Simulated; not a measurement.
# Angle-resolved view of trilayer T-SnO2, part 3 of 4

How far below the vacuum do the levels of trilayer T-SnO2 lie, and where along the normal do they sit?

DFT, r2SCAN, plane-wave PAW, default files, scalar-relativistic (the session's first sound run).

So far, ionisation potential, upper face (eV): step 3 (relaxation) 8.45.

### 4. Layer-resolved bands, DOS and potential (continued)

A(k,E), middle over k along the path and E. Zero: valence-band maximum.

Ten even steps from '_' (0.02 eV⁻¹) to '@' (3.56 eV⁻¹), each cell a mean:
```
____________..::..________________::..______________________
________________::..____________::..________________________
________________..::..______..::..__________________________
__________________..........::..____________________________
______________________........______________________________
____________________________________________________________
____________________________________________________________
____________________________________________________________
____________________________________________________________
................__________________..........................
++++====--------------::::::::----======================++++
..::::------====++****##%%##**++++====--------------::::::..
________..--========++%%@@@@**==------------------::..______
____..::--::....::==**==::--**++--::........____..::--..____
::::--......::--====..______..--==--::..______________::::::
::::....::--::----..____________::--------::::......____..::
--------::::--::__..::::::::::..__..--::..::::::------------
====------::..__..::::........::..____::--::::....::--++++==
____....______::::______________::::______..::::::::....____
____________::::__________________..::______________________
________..::..______________________..::..__________________
__....::::______________________________::--::..........____
```
Columns: k along the path (Å⁻¹) from 0 to 3.07; rows upwards: E (eV) from -6.32 to 5.24.

Peaks of A(k,E) at the labelled points: for each region the eleven nearest the zero at most, each over 6 % of that point's highest, and the highest may be left out; weight and spread sum the levels within three half widths or 0.3 eV, so near peaks share levels. Peaks of the spectral function:

| point | weight on | E (eV) | A (1/eV) | weight near the peak | rms spread of levels (eV) |
| --- | --- | --- | --- | --- | --- |
| K | total | -3.78 | 9.328 | 6 | 0.044 |
| K | total | -2.72 | 5.01 | 3 | 0.039 |
| K | total | -0.3 | 6.955 | 6 | 0.139 |
| K | top | -3.78 | 3.143 | 2 | 0.039 |
| K | top | -2.72 | 1.683 | 1 | 0.034 |
| K | top | -0.3 | 2.538 | 2 | 0.12 |
| K | middle | -3.78 | 3.042 | 2 | 0.054 |
| K | middle | -2.72 | 1.644 | 1 | 0.047 |
| K | middle | -0.42 | 2.058 | 2 | 0.17 |
| K | middle | -0.14 | 2.037 | 2 | 0.17 |
| Γ | total | -3.52 | 3.983 | 3 | 0.108 |
| Γ | total | -1.4 | 11.89 | 14 | 0.23 |
| Γ | total | -1 | 13.71 | 15 | 0.273 |
| Γ | total | 3.02 | 2.591 | 3 | 0.256 |
| Γ | top | -3.52 | 1.406 | 1 | 0.094 |
| Γ | top | -1.4 | 3.955 | 4.745 | 0.237 |
| Γ | top | -1 | 4.573 | 5 | 0.269 |
| Γ | top | 3.02 | 1.041 | 1 | 0.224 |
| Γ | middle | -1.42 | 3.989 | 4.494 | 0.212 |
| Γ | middle | -1.02 | 4.59 | 5 | 0.283 |
| Γ | middle | 2.72 | 0.882 | 0.504 | 0.059 |
| Γ | middle | 3.32 | 0.893 | 0.515 | 0.059 |
| M | total | -4.36 | 4.76 | 3 | 0.048 |
| M | total | -3.24 | 5.024 | 3 | 0.011 |
| M | total | -1.28 | 4.372 | 3 | 0.11 |
| M | total | -0.5 | 7.744 | 6 | 0.15 |
| M | top | -4.36 | 1.608 | 1 | 0.042 |
| M | top | -3.24 | 1.677 | 1 | 0.009 |
| M | top | -1.28 | 1.534 | 1 | 0.096 |
| M | top | -0.5 | 2.577 | 2 | 0.14 |
| M | middle | -4.36 | 1.543 | 1 | 0.059 |
| M | middle | -3.26 | 1.672 | 1 | 0.013 |
| M | middle | -1.2 | 1.328 | 1 | 0.133 |
| M | middle | -0.52 | 2.589 | 2 | 0.168 |

The DOS has structure finer than the step of the table below, so its rows give means over 1 eV, whole bins alone (the curve runs from -23.2 to 9.01 eV). Peaks (eV: height): total -20.2: 60.0, -16.1: 10.4, -0.6: 16.9; O 2p -4.1: 6.81, -3.1: 5.57, -1.4: 8.86, -0.6: 16.4; Sn 5p -4.1: 1.81, 7.9: 2.52, 8.3: 2.31, 8.6: 2.31; Sn 5s -6.4: 2.53, 5.6: 1.23, 6.1: 3.02, 6.5: 1.85; O 2s -21.2: 2.17, -17.9: 3.76, -17.1: 2.47, -16.1: 7.67.

Table of DOS by E, zero at the valence-band maximum; means over each step; values in states/eV/cell:

| E (eV) | total | O 2p | Sn 5p | Sn 5s | O 2s | Sn 4d |
| --- | --- | --- | --- | --- | --- | --- |
| -22 | 0.0422 | 4.0e-4 | 1.3e-4 | 3.0e-4 | 0.00850 | 0.0328 |
| -21 | 9.16 | 0.118 | 0.128 | 0.0602 | 1.21 | 7.64 |
| -20 | 20.8 | 0.123 | 0.0528 | 0.0128 | 0.140 | 20.5 |
| -19 | 1.30 | 0.0163 | 0.122 | 0.213 | 0.743 | 0.201 |
| -18 | 3.65 | 0.0497 | 0.691 | 0.174 | 2.44 | 0.281 |
| -17 | 2.31 | 0.0162 | 0.320 | 0.00911 | 1.70 | 0.255 |
| -16 | 4.74 | 0.0227 | 0.250 | 0.0604 | 3.50 | 0.888 |
| -15 | 7.4e-5 | 0 | 0 | 0 | 5.4e-5 | 0 |
| -14 | 0 | 0 | 0 | 0 | 0 | 0 |
| -13 | 0 | 0 | 0 | 0 | 0 | 0 |
| -12 | 0 | 0 | 0 | 0 | 0 | 0 |
| -11 | 0 | 0 | 0 | 0 | 0 | 0 |
| -10 | 0 | 0 | 0 | 0 | 0 | 0 |
| -9 | 0 | 0 | 0 | 0 | 0 | 0 |
| -8 | 0 | 0 | 0 | 0 | 0 | 0 |
| -7 | 0.503 | 0.281 | 1.8e-4 | 0.210 | 0.00845 | 0.00101 |
| -6 | 3.27 | 1.85 | 0.00481 | 1.24 | 0.152 | 0.0120 |
| -5 | 1.41 | 0.818 | 0.00822 | 0.417 | 0.152 | 0.00353 |
| -4 | 5.94 | 4.31 | 1.06 | 0.173 | 0.299 | 0.0275 |
| -3 | 5.03 | 4.07 | 0.731 | 0.0188 | 0.126 | 0.0259 |
| -2 | 4.57 | 4.01 | 0.409 | 0.00879 | 0.0605 | 0.0240 |
| -1 | 8.81 | 8.35 | 0.199 | 0.00910 | 0.0464 | 0.0877 |
| 0 | 6.46 | 6.30 | 0.0267 | 0.00825 | 0.0102 | 0.0374 |
| 1 | 0 | 0 | 0 | 0 | 0 | 0 |
| 2 | 2.3e-4 | 5.8e-5 | 0 | 1.3e-4 | 3.7e-5 | 0 |
| 3 | 0.201 | 0.0573 | 0.00660 | 0.101 | 0.0297 | 2.7e-4 |
| 4 | 0.575 | 0.191 | 0.0333 | 0.258 | 0.0761 | 5.9e-4 |
| 5 | 0.926 | 0.346 | 0.0555 | 0.404 | 0.0957 | 7.3e-4 |
| 6 | 3.22 | 1.25 | 0.124 | 1.56 | 0.132 | 0.00215 |
| 7 | 2.19 | 0.615 | 0.720 | 0.657 | 0.130 | 0.00134 |
| 8 | 2.61 | 0.204 | 1.94 | 0.0286 | 0.277 | 0.00141 |

Sums over each group's atoms; a table of it gives point samples, which can step over narrow peaks. DOS of the group against E, zero at the valence-band maximum; 7 of 17 lines; values in states/eV:

| E (eV) | other layers: O 2p | middle: O 2p | layer 1: O 2p | layer 3: O 2p | middle: Sn 5p | layer 2: Sn 5p | other layers: Sn 5p |
| --- | --- | --- | --- | --- | --- | --- | --- |
| -22 | 0 | 0 | 0 | 0 | 0 | 0 | 0 |
| -20 | 0.0166 | 0.0160 | 0.00830 | 0.00832 | 0.00734 | 0.00753 | 0.00753 |
| -18 | 0.0216 | 0.0216 | 0.0108 | 0.0108 | 0.318 | 0.317 | 0.317 |
| -16 | 0.0139 | 0.0141 | 0.00688 | 0.00706 | 0.113 | 0.114 | 0.114 |
| -14 | 0 | 0 | 0 | 0 | 0 | 0 | 0 |
| -12 | 0 | 0 | 0 | 0 | 0 | 0 | 0 |
| -10 | 0 | 0 | 0 | 0 | 0 | 0 | 0 |
| -8 | 0 | 0 | 0 | 0 | 0 | 0 | 0 |
| -6 | 0.569 | 0.564 | 0.283 | 0.286 | 0.00190 | 0.00185 | 0.00185 |
| -4 | 1.93 | 1.89 | 0.960 | 0.967 | 0.491 | 0.502 | 0.502 |
| -2 | 1.05 | 1.07 | 0.523 | 0.529 | 0.114 | 0.112 | 0.112 |
| 0 | 1.70 | 2.22 | 0.745 | 0.951 | 0.00534 | 0.00441 | 0.00441 |
| 2 | 0 | 0 | 0 | 0 | 0 | 0 | 0 |
| 4 | 0.0798 | 0.0657 | 0.0406 | 0.0392 | 0.0153 | 0.0154 | 0.0154 |
| 6 | 0.514 | 0.519 | 0.256 | 0.257 | 0.0226 | 0.0176 | 0.0176 |
| 8 | 0.0720 | 0.0684 | 0.0380 | 0.0340 | 0.617 | 0.752 | 0.752 |

Simulated valence spectra by photon energy, shown to 13 eV, since a deeper line would dwarf them at some energies; the 100 % can be that line's tail at the edge; this run's widths, added to any smearing of the DOS itself: Gaussian 0.1 eV, Lorentzian 0.1 eV plus 0.08 an eV of depth. Table of intensity by binding energy, zero at the valence-band maximum; values in % of the maximum within 13 eV:

| binding energy (eV) | 21.2 eV | 60 eV | 150 eV | 1486.7 eV | 8047.8 eV |
| --- | --- | --- | --- | --- | --- |
| -1.0 | 1.47 | 2.01 | 1.61 | 6.61 | 2.21 |
| -0.5 | 3.28 | 3.79 | 3.42 | 8.49 | 2.69 |
| 0.0 | 45.7 | 43.5 | 45.1 | 42.1 | 8.32 |
| 0.5 | 98.8 | 98.8 | 98.9 | 95.6 | 18.6 |
| 1.0 | 37.6 | 37.8 | 37.7 | 47.3 | 13.3 |
| 1.5 | 48.3 | 47.6 | 48.9 | 59.5 | 22.7 |
| 2.0 | 27.0 | 26.7 | 27.3 | 40.7 | 18.8 |
| 2.5 | 27.6 | 27.3 | 28.0 | 46.8 | 24.0 |
| 3.0 | 31.7 | 31.2 | 32.4 | 59.4 | 33.6 |
| 3.5 | 33.2 | 32.9 | 34.9 | 73.2 | 46.7 |
| 4.0 | 33.1 | 32.8 | 35.5 | 83.9 | 60.7 |
| 4.5 | 14.6 | 15.3 | 16.7 | 50.8 | 43.5 |
| 5.0 | 7.96 | 9.27 | 10.1 | 41.1 | 41.8 |
| 5.5 | 8.40 | 9.94 | 10.9 | 48.7 | 57.0 |
| 6.0 | 11.0 | 12.7 | 13.9 | 64.5 | 85.3 |
| 6.5 | 10.4 | 12.1 | 13.0 | 63.0 | 86.4 |
| 7.0 | 3.30 | 4.87 | 4.31 | 28.2 | 27.9 |
| 7.5 | 1.42 | 3.07 | 2.08 | 20.0 | 13.1 |
| 8.0 | 0.839 | 2.63 | 1.43 | 18.5 | 9.13 |
| 8.5 | 0.577 | 2.52 | 1.17 | 18.8 | 7.75 |
| 9.0 | 0.430 | 2.56 | 1.05 | 19.8 | 7.29 |
| 9.5 | 0.337 | 2.67 | 1.01 | 21.3 | 7.30 |
| 10.0 | 0.274 | 2.86 | 1.02 | 23.2 | 7.59 |
| 10.5 | 0.228 | 3.10 | 1.07 | 25.7 | 8.13 |
| 11.0 | 0.193 | 3.41 | 1.16 | 28.7 | 8.89 |
| 11.5 | - | 3.80 | 1.29 | 32.3 | 9.91 |
| 12.0 | - | 4.29 | 1.48 | 36.9 | 11.2 |
| 12.5 | - | 4.91 | 1.74 | 42.8 | 13.0 |

Maxima picked by a test of local sharpness, so broad peaks and shoulders can be missing; peaks within 0.45 eV of a curve's cut are left out. Valence peaks, by row:

| photon energy (eV) | binding energy (eV) | height (% of the maximum within 13 eV) | main shell | its share (%) |
| --- | --- | --- | --- | --- |
| 21.2 | 6.266 | 12.31 | O 2p | 99.47 |
| 21.2 | 3.966 | 33.38 | O 2p | 94.7 |
| 21.2 | 3.166 | 33.67 | O 2p | 95.76 |
| 21.2 | 2.416 | 28.14 | O 2p | 96.87 |
| 21.2 | 1.366 | 52.33 | O 2p | 98.64 |
| 21.2 | 0.5163 | 100 | O 2p | 99.83 |
| 60 | 20.32 | 289.1 | Sn 4d | 99.15 |
| 60 | 6.266 | 14.08 | O 2p | 82.52 |
| 60 | 3.966 | 33.02 | O 2p | 90.84 |
| 60 | 2.416 | 27.84 | O 2p | 92.94 |
| 60 | 1.366 | 51.91 | O 2p | 95.11 |
| 60 | 0.5163 | 100 | O 2p | 95.26 |
| 150 | 20.37 | 31.81 | Sn 4d | 77.69 |
| 150 | 16.27 | 25.98 | O 2s | 89.29 |
| 150 | 6.266 | 15.39 | O 2p | 78.97 |
| 150 | 3.966 | 35.69 | O 2p | 87.87 |
| 150 | 2.416 | 28.48 | O 2p | 94.96 |
| 150 | 1.366 | 53.05 | O 2p | 96.8 |
| 150 | 0.5163 | 100 | O 2p | 99.23 |
| 1487 | 20.32 | 2323 | Sn 4d | 98.27 |
| 1487 | 16.37 | 357.8 | Sn 4d | 61.58 |
| 1487 | 6.266 | 72.09 | Sn 5s | 60.03 |
| 1487 | 4.016 | 84.17 | Sn 5p | 29.63 |
| 1487 | 2.466 | 46.98 | O 2p | 32.38 |
| 1487 | 1.366 | 63.49 | O 2p | 45.63 |
| 1487 | 0.5663 | 100 | O 2p | 55.91 |
| 8048 | 20.32 | 599.9 | Sn 4d | 96.29 |
| 8048 | 16.32 | 122.1 | O 2s | 45.55 |
| 8048 | 6.316 | 100 | Sn 5s | 91.98 |
| 8048 | 4.066 | 61.26 | Sn 5p | 46.78 |
| 8048 | 1.416 | 23.46 | Sn 5p | 50.85 |
| 8048 | 0.5663 | 19.55 | Sn 4d | 50.85 |

The planar mean, electrostatic potential oscillates, so the rows of the table below give means over windows of 2.58 Å about each position, cut where the curve ends. Its maxima inside the range that stand out by 2 % of the span (Å: eV): 8.8: -0.751, 11.3: 8.26, 13.9: -0.754, 16.5: 8.26, 19.1: -0.751. Its minima: 8.1: -7.61, 9.4: -7.63, 13.3: -7.63, 14.6: -7.63, 18.4: -7.63, 19.7: -7.61.

From the valence-band maximum. The planar mean, electrostatic potential by z; means over each step:

z (Å), planar mean, electrostatic potential (eV) and a bar from the least value:
```
     1.29       8.42 ##############################
     3.87       8.42 ##############################
     6.45       6.31 #########################
     9.03      -3.81 
    11.61       5.91 ########################
    14.19      -3.78 
    16.77       5.88 ########################
    19.35      -3.75 
    21.93       8.10 #############################
    24.51       8.42 ##############################
    27.09       8.42 ##############################
```

The intensity has structure finer than the step of the table below, so its rows give means over 1 eV, whole bins alone (the curve runs from -23.2 to 1.41 eV). Peaks (eV: height): O K -0.5: 100.0; O K, E along x -0.7: 82.1; O K, E along y -0.7: 82.1; O K, E along z -0.3: 187.

Shapes are the site's partial DOS without matrix elements, which overweights lines from ligand s bands. Table of intensity by emission energy less the core level's binding energy, zero at the valence-band maximum; means over each step; values in % of the unpolarised maximum:

| emission energy less the core level's binding energy (eV) | O K | O K, E along x | O K, E along y | O K, E along z |
| --- | --- | --- | --- | --- |
| -22 | 0.284 | 0.242 | 0.242 | 0.367 |
| -21 | 0.589 | 0.535 | 0.535 | 0.696 |
| -20 | 0.592 | 0.582 | 0.582 | 0.613 |
| -19 | 0.381 | 0.324 | 0.324 | 0.495 |
| -18 | 0.350 | 0.262 | 0.262 | 0.528 |
| -17 | 0.277 | 0.244 | 0.244 | 0.344 |
| -16 | 0.229 | 0.242 | 0.242 | 0.203 |
| -15 | 0.166 | 0.180 | 0.180 | 0.138 |
| -14 | 0.152 | 0.167 | 0.167 | 0.121 |
| -13 | 0.167 | 0.188 | 0.188 | 0.125 |
| -12 | 0.201 | 0.231 | 0.231 | 0.141 |
| -11 | 0.259 | 0.303 | 0.303 | 0.170 |
| -10 | 0.359 | 0.431 | 0.431 | 0.217 |
| -9 | 0.560 | 0.691 | 0.691 | 0.299 |
| -8 | 1.12 | 1.44 | 1.44 | 0.473 |
| -7 | 4.99 | 6.90 | 6.90 | 1.18 |
| -6 | 11.5 | 15.7 | 15.7 | 3.23 |
| -5 | 10.7 | 12.7 | 12.7 | 6.77 |
| -4 | 30.1 | 33.8 | 33.8 | 22.6 |
| -3 | 32.8 | 38.6 | 38.6 | 21.2 |
| -2 | 34.6 | 38.5 | 38.5 | 26.8 |
| -1 | 64.0 | 60.9 | 60.9 | 70.1 |
| 0 | 51.7 | 24.3 | 24.3 | 106 |

Sums over each group's atoms; left-over states aren't shared out by site. Site centres, by row:

| group | element | shell | occupied states | centre of occupied part (eV) | centre up to the window's top (eV) |
| --- | --- | --- | --- | --- | --- |
| layer 1 | O | 2s | 1.767 | -16.52 | -14.78 |
| layer 1 | O | 2p | 5.059 | -2.318 | -1.607 |
| layer 2 | Sn | 5s | 0.8697 | -8.301 | -0.7222 |
| layer 2 | Sn | 5p | 1.334 | -8.885 | -0.7044 |
| layer 2 | Sn | 4d | 9.994 | -20.09 | -20.08 |
| layer 3 | O | 2s | 1.767 | -16.51 | -14.78 |
| layer 3 | O | 2p | 5.056 | -2.328 | -1.614 |
| middle | O | 2s | 3.534 | -16.51 | -14.81 |
| middle | O | 2p | 10.11 | -2.327 | -1.615 |
| middle | Sn | 5s | 0.8699 | -8.306 | -0.7249 |
| middle | Sn | 5p | 1.341 | -8.871 | -0.8441 |
| middle | Sn | 4d | 9.994 | -20.09 | -20.09 |
| other layers | O | 2s | 3.534 | -16.52 | -14.78 |
| other layers | O | 2p | 10.11 | -2.323 | -1.611 |
| other layers | Sn | 5s | 0.8697 | -8.301 | -0.7222 |
| other layers | Sn | 5p | 1.334 | -8.885 | -0.7044 |
| other layers | Sn | 4d | 9.994 | -20.09 | -20.08 |

Recipe: projected DOS times atomic cross section and asymmetry factor (unpolarised light, 54.7° from the beam), occupied states only, Fermi edge at 300 K, a Lorentzian width of 0.1 eV growing by 0.08 eV per eV of binding energy, and a resolution of 0.1 eV. Each atom is damped by exp[−depth/(λ cos θ)], θ = 0° from the normal, λ from the universal curve. Curves are cut 10 eV under the photon energy, above any shell that the free atom's threshold puts out of reach, or at the lower edge of the window: 11.2 eV at 21.2 eV, 23.2 eV at 60 eV, 23.2 eV at 150 eV, 23.2 eV at 1486.7 eV and 23.2 eV at 8047.8 eV. Matrix elements of the solid and inelastic losses aren't modelled, nor non-dipole terms, which matter above 3 keV.

Share of each shell in the spectrum's area (%), by photon energy:

| shell | 21.2 eV | 60 eV | 150 eV | 1486.7 eV | 8047.8 eV |
| --- | --- | --- | --- | --- | --- |
| O 2s | 0.0 | 2.9 | 27.3 | 8.1 | 11.5 |
| O 2p | 98.1 | 18.9 | 53.1 | 1.6 | 0.4 |
| Sn 5s | 0.0 | 0.1 | 0.9 | 1.3 | 9.3 |
| Sn 5p | 1.9 | 0.1 | 0.5 | 1.2 | 4.7 |
| Sn 4d | 0.0 | 78.0 | 18.1 | 87.8 | 74.1 |

Cross sections used, in Mb an electron:

| shell | 21.2 eV | 60 eV | 150 eV | 1486.7 eV | 8047.8 eV |
| --- | --- | --- | --- | --- | --- |
| O 2s | - | 0.41 | 0.15 | 9.4e-4 | 7.3e-6 |
| O 2p | 2.7 | 0.89 | 0.098 | 6.3e-5 | 9.4e-8 |
| Sn 5s | 0.0091 | 0.050 | 0.020 | 6.1e-4 | 2.4e-5 |
| Sn 5p | 0.64 | 0.028 | 0.0077 | 3.7e-4 | 7.9e-6 |
| Sn 4d | - | 4.0 | 0.036 | 0.0037 | 1.7e-5 |

Regions along c: top from 16.5 to 24.0 Å, middle from 11.3 to 16.5 Å.

States with weight above 0.08 nearest the zero at K of the zone, within the window kept, -6.6 to 5.3 eV (levels that the program groups as degenerate share a row):

| E (eV) | weight, total | weight, top | weight, middle |
| --- | --- | --- | --- |
| -6.56 | 1.00 | 0.31 | 0.39 |
| -3.83 | 2.00 | 0.46 | 1.08 |
| -3.77 | 2.00 | 0.99 | 0.02 |
| -3.72 | 2.00 | 0.55 | 0.91 |
| -2.76 | 1.00 | 0.23 | 0.54 |
| -2.71 | 1.00 | 0.50 | 0.00 |
| -2.66 | 1.00 | 0.27 | 0.46 |
| -0.45 | 2.00 | 0.50 | 1.01 |
| -0.29 | 2.00 | 1.00 | 0.00 |
| -0.11 | 2.00 | 0.51 | 0.99 |

States with weight above 0.08 nearest the zero at Γ of the zone, within the window kept, -6.6 to 5.3 eV (levels that the program groups as degenerate share a row):

| E (eV) | weight, total | weight, top | weight, middle |
| --- | --- | --- | --- |
| -1.44 | 2.00 | 0.38 | 1.24 |
| -1.42 | 2.00 | 1.00 | 0.00 |
| -1.41 | 2.00 | 0.62 | 0.76 |
| -1.07 | 1.00 | 0.25 | 0.49 |
| -1.00 | 2.00 | 0.39 | 1.21 |
| -0.98 | 2.00 | 1.00 | 0.00 |
| -0.97 | 2.00 | 0.61 | 0.79 |
| -0.80 | 1.00 | 0.49 | 0.01 |
| -0.53 | 1.00 | 0.26 | 0.49 |
| 2.71 | 1.00 | 0.26 | 0.48 |

States with weight above 0.08 nearest the zero at M of the zone, within the window kept, -6.6 to 5.3 eV (levels that the program groups as degenerate share a row):

| E (eV) | weight, total | weight, top | weight, middle |
| --- | --- | --- | --- |
| -3.23 | 1.00 | 0.33 | 0.35 |
| -1.42 | 1.00 | 0.24 | 0.52 |
| -1.29 | 1.00 | 0.49 | 0.02 |
| -1.15 | 1.00 | 0.27 | 0.46 |
| -0.55 | 1.00 | 0.22 | 0.55 |
| -0.52 | 1.00 | 0.50 | 0.00 |
| -0.51 | 1.00 | 0.28 | 0.45 |
| -0.48 | 1.00 | 0.27 | 0.46 |
| -0.30 | 1.00 | 0.49 | 0.02 |
| -0.13 | 1.00 | 0.24 | 0.52 |

The largest force component on a free atom is 0.034 eV/Å, a little over the usual target of 0.03 eV/Å.

The run (SCF, states at listed k-points, fields at the nuclei and DOS, r2SCAN, SnO2, 9 atoms, k-mesh 12×12×1, cutoff 500 eV) took 20 s on 4 threads of Arm Neoverse V2, shared host.

(Part 3 of 4 ends here.)

[Logs are printed without paths, hosts, clocks, repeated set-up lines and the standing remarks that a program may print on its own settings, such as how far it seeks lower states.]

[Hosts, paths, dates, database ids (printed as entryN), source tags and the programs' standing remarks are cut or masked in the printed files.]

[Maps of the electrostatic potential energy from the program leave out the sawtooth potential of an applied field or a dipole correction, so their vacuum need not be flat; work functions include it.]
